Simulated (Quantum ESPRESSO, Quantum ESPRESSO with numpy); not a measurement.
```json
{"subject": "Band extrema and thermoelectric coefficients of NaHO", "lattice_ang": [[1.8786, 1.0846, 2.4642], [-1.8786, 1.0846, 2.4642], [0.0, -2.1692, 2.4642]], "atoms": [["Na", 0.0171, 0.0171, 0.0171], ["H", 0.6146, 0.6146, 0.6146], ["O", 0.4816, 0.4816, 0.4816]], "method": "DFT PBEsol, scalar-relativistic, plane waves, GBRV ultrasoft pseudopotentials", "program": "Quantum ESPRESSO 7.5 and Quantum ESPRESSO with numpy post-processing", "settings_of_one_run": "cutoff 45 Ry, 9×9×9 k-mesh, fixed occupations, SCF threshold 1.00e-11 Ry", "cost": "6 runs, 83 s in all on 4 MPI ranks of Arm Neoverse V2, shared host (the runs of this entry)", "notes": "Semilocal functionals usually give gaps that are too small, and light masses that are too light along with them. An elastic constant combination is negative: this structure is mechanically unstable.", "results": {"gap": "3.357 eV, direct", "valence_band_maximum": "Γ", "conduction_band_minimum": "Γ", "electron_masses_m": "0.407, 0.407, 0.476", "hole_masses_along_100_from_the_top_branch_down_m": "5.79, 0.558", "hole_masses_along_001_from_the_top_branch_down_m": "3.71, 3.71", "seebeck_coefficient_at_300_k_n_type_1e19_cm_minus3_x_y_z": "-196, -196, -197 µV/K", "seebeck_coefficient_at_300_k_p_type_1e19_cm_minus3_x_y_z": "565, 565, 565 µV/K"}}
```

[Launcher and loader lines and one remark on files are left out of these logs.]

[Logs are printed without paths, hosts, clocks, repeated set-up lines and the standing remarks that a program may print on its own settings, such as how far it seeks lower states.]

[Hosts, paths, dates, database ids (printed as entryN), source tags and the programs' standing remarks are cut or masked in the printed files.]
